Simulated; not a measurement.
## NiSi (MnP type): bulk modulus from a few volumes

How stiff is MnP type NiSi under hydrostatic load? Each row relaxes cell and atoms at a set pressure. The phase is followed to these pressures whether or not it stays the stable one.

Calculated with an electronic-structure code, PBEsol, PAW files of the set soft_1, cutoff 600 eV, Fermi–Dirac smearing 0.05 eV, k-mesh 9×13×8, no spin polarisation, no spin-orbit coupling.

Reference cell, relaxed at zero pressure with PBEsol (Pnma): a = 5.1113 Å, b = 3.3478 Å, c = 5.5186 Å, α = 90.00°, β = 90.00°, γ = 90.00°.

```csv
atom,x,y,z
Ni,0.0092,0.2500,0.1870
Ni,0.4908,0.7500,0.6870
Ni,0.5092,0.2500,0.3130
Ni,0.9908,0.7500,0.8130
Si,0.3211,0.7500,0.0863
Si,0.1789,0.2500,0.5863
Si,0.8211,0.7500,0.4137
Si,0.6789,0.2500,0.9137
```

```csv
V (Å³/atom),V/V0,P (GPa),E − E0 (meV/atom)
12.0786,1.0233,−4.003,3.5
11.5018,0.9744,5.001,4.6
11.2340,0.9517,10.005,17.1
10.9923,0.9312,14.997,35.9
10.7664,0.9121,20.000,60.5
```

V0 = 11.8040 Å³ an atom, where the residual pressure P0 is −0.002 GPa. **Question.** Fit the Birch–Murnaghan law and give the pressure and the energy at V = 10.3599 Å³ an atom, a row left out above.

With the Eulerian strain f = ½[(V0/V)^(2/3) − 1] and F = (P − P0)/[3f(1 + 2f)^(5/2)], the third-order law is the line F = B0 + (3/2) B0 (B′ − 4) f.

| f | F (GPa) |
| --- | --- |
| 0.03163 | 180.83 |
| 0.02432 | 182.56 |
| 0.01677 | 183.12 |
| 0.00872 | 183.15 |
| −0.00761 | 182.17 |

A straight line through the 5 rows: the means are 0.01477 for f and 182.37 for F, Σ(Δx)² = 0.0009169 and ΣΔxΔy = −0.02289, so the slope is −0.02289/0.0009169 = −24.967 and the intercept 182.37 − (−24.967)(0.01477) = 182.73.

Hence B0 = 182.7 GPa and B′ = 4 + (−25.0)/(1.5 × 182.7) = 3.91. For the withheld volume f = 0.04545, F = 181.60 GPa and P = 30.77 GPa, an extrapolation past the fitted rows. The run itself gives 30.00 GPa, so the estimate misses by 0.77 GPa, more than the largest misfit of the fitted rows (0.12 GPa).

Integrating the same law gives E − E0 = (9/2) B0 V0 f²[1 + (B′ − 4) f] + P0(V0 − V), with 1 GPa Å³ = 6.2415 meV: 124.6 meV an atom. The run itself gives 123.7 meV, so the estimate misses by 0.9 meV, more than the largest misfit of the fitted rows (0.1 meV).

Measured volume: 12.091 Å³ an atom (Kristallografiya 47 40 2002), so V0 is −2.4 % off. A stiffness follows the volume as d ln B/d ln V = −B′, which moves B0 by about −9 % when it is taken at the measured volume.

The calculation is for a static lattice, while measurements hold thermal and zero-point motion.

Measured cost of this study's runs, whether or not they are used above (cell relaxation, PBEsol, SiNi, 8 atoms, k-mesh 9×13×8, cutoff 600 eV): 8 runs, 72 s to 4.2 min each, on 4 threads of Arm Neoverse V1, shared host.

[Logs are printed without paths, hosts, clocks, repeated set-up lines and the standing remarks that a program may print on its own settings, such as how far it seeks lower states.]
